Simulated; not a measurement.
System: KMnSb, space group P4/nmm.

The structure is tetragonal, space group P4/nmm (No. 129). The conventional cell has a = 4.629 Å, b = 4.629 Å, c = 8.121 Å, α = 90.00°, β = 90.00°, γ = 90.00°. Nearest to K lie 5 Sb at 3.49 to 3.74 Å and 4 Mn at 3.63 Å. Nearest to Mn lie 4 Sb at 2.81 Å and 4 Mn at 3.27 Å and 4 K at 3.63 Å. Nearest to Sb lie 4 Mn at 2.81 Å and 5 K at 3.49 to 3.74 Å. Farther neighbours are not listed.

```xyz
6
Lattice="4.6290 0.0000 0.0000 0.0000 4.6290 0.0000 0.0000 0.0000 8.1210" Properties=species:S:1:pos:R:3 pbc="T T T"
K     0.0000    2.3145    5.3274
K     2.3145    0.0000    2.7936
Mn    0.0000    0.0000    0.0000
Mn    2.3145    2.3145    0.0000
Sb    0.0000    2.3145    1.5917
Sb    2.3145    0.0000    6.5293
```

Computed with an electronic-structure code: PBEsol; plane-wave spin-polarised DFT, collinear, default PAW files, self-consistent single point. Settings: cutoff 420 eV, 8×8×6 k-mesh, Fermi-Dirac occupations, smearing width 0.15 eV, search for lower states off, initial order antiferro +-, supercell matrix ([1, 0, 0], [0, 1, 0], [0, 0, 1]), start orbitals atoms, PAW set soft 2, starting moments 0 0 3.5 -3.5 0 0 μB. Functional: PBEsol. The cell is a database entry; whether it is the phase that this substance takes at low temperature was not checked, so the results belong to this structure alone. The program's own search for lower states was off in the run that this rests on.

**Question.** Give the site moment at this level of theory.

Opposed moments of equal size cancel, so the cell has no net moment. Symmetry leaves 3 kinds of site among the 6 atoms, and equivalent atoms carry values of equal size. Of the site moment by atom, the largest in size is 3.95 μB, on Mn3.

Site moment by atom:

```tsv
atom	site moment (μB)
K1	0.00
K2	0.00
Mn3	3.95
Mn4	-3.95
Sb5	0.00
Sb6	0.00
```

Measured cost: 26 s on 4 threads of Intel Xeon Platinum 8488C (Sapphire Rapids), shared host (SCF, PBEsol, spin-polarised, KMnSb, 6 atoms, k-mesh 8×8×6, cutoff 420 eV).

[Logs and program files are shortened in this print: banners, set-up blocks, solver, clock and traceback lines can be left out without a mark of their own.]

[Logs are printed without paths, hosts, clocks, repeated set-up lines and the standing remarks that a program may print on its own settings, such as how far it seeks lower states.]

[Hosts, paths, dates, database ids (printed as entryN), source tags and the programs' standing remarks are cut or masked in the printed files.]

[Where a cell is said to come from a database of computed structures, the database is the Materials Project.]
